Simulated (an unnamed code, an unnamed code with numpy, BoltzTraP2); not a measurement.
# CdS (Greenockite): Seebeck coefficient, 300 K against p-type doping, fitted and tested on a withheld row

The database entry behind the starting cell differs from later determinations by our own check (about 0.35 % long), so it need not match the best structure at ambient conditions.

System: CdS (Greenockite), 2 Cd and 2 S in the cell, space group P6_3mc. Cell as run: a = 4.150, b = 4.150, c = 6.737 Å, angles 90.0, 90.0, 120.0°, 4 atoms. From the study “Carriers in CdS (Greenockite)”.

Method: DFT LDA, scalar-relativistic, plane waves, PAW; PAW set soft_1 (unnamed code). Settings shared by all rows: cutoff 420 eV, Gaussian occupations. Semilocal functionals usually give gaps that are too small, and light masses that are too light along with them. Spin–orbit coupling is left out, which can shift and split bands of the heavier elements. The cell is held at the given size, where this functional leaves a pressure of -3.1 GPa; gaps, masses and elastic constants belong to that cell.

Boltzmann transport in rigid bands with a constant relaxation time, without phonon drag. Mean of the diagonal.

Results; the value marked ? is withheld:

| p-type doping (cm⁻³) | Seebeck coefficient, 300 K (μV/K) |
| --- | --- |
| 1.000e17 | 783.4 |
| 1.000e18 | 585.1 |
| 3.000e18 | 490.8 |
| 1.000e19 | 388.1 |
| 3.000e19 | 296.5 |
| 1.000e20 | ? |
| 3.000e20 | 129.7 |
| 1.000e21 | 68.1 |

Q: What Seebeck coefficient, 300 K should the row at p-type doping = 1.000e20 cm⁻³ hold? Fit a suitable law to the other rows.

**Law.** For a non-degenerate semiconductor the Seebeck coefficient moves by (k/e) ln 10 = 198 μV/K for each decade of carriers, a straight line in log10 n. Only rows with |S| over 200 μV/K (a picked bound, near the onset of degeneracy) and past any maximum of |S| are used. In symbols, S = c0 + c1 log10 n, with Seebeck coefficient, 300 K in μV/K.

**Fit.** Least squares on 5 rows: the means are 18.3908 for log10 n and 508.78 for the value; the sums about the means are Sxx = 3.64543 and Sxy = -717.414. So c1 = Sxy/Sxx = -196.798 and c0 = 508.78 − c1 × 18.3908 = 4128.05.

| p-type doping (cm⁻³) | log10 n | computed | fit | computed − fit |
| --- | --- | --- | --- | --- |
| 1.000e17 | 17 | 783.4 | 782.48 | 0.92 |
| 1.000e18 | 18 | 585.1 | 585.69 | -0.59 |
| 3.000e18 | 18.477 | 490.8 | 491.81 | -1.01 |
| 1.000e19 | 19 | 388.1 | 388.89 | -0.79 |
| 3.000e19 | 19.477 | 296.5 | 295.02 | 1.48 |

The slope is -197 μV/K a decade, 99 % of the non-degenerate 198.

**Prediction.** At p-type doping = 1.000e20 cm⁻³, log10 n = 20, so the law predicts 192.09 μV/K. The computed value is 202.5 μV/K, 10.41 above the prediction (5.4 % of it). The row lies beyond the fitted rows, so this is an extrapolation. The miss is 10 times the rms residual of the fit, 1.00.

So the prediction fails: the law follows the fitted rows but not this one.

Measured cost of this study's runs, whether or not they are used above (unnamed code, LDA, CdS, 4 atoms, cutoff 420 eV), all on 4 threads of Arm Neoverse N1, shared host:

| run | k-mesh | dense mesh | wall time |
| --- | --- | --- | --- |
| SCF | 6×6×4 | – | 3 s |
| relaxation of atoms | 9×9×4 | – | 29 s |
| SCF, dense-mesh levels and bands, from a saved state | 9×9×4 | 18×18×10 | 47 s |
| SCF and states at listed k-points, from a saved state | 9×9×4 | – | 23 s |

Each time is that of one step. Some steps read the files of earlier runs, which need not all be listed here.

[Hosts, paths, dates, database ids (printed as entryN), source tags and the programs' standing remarks are cut or masked in the printed files.]
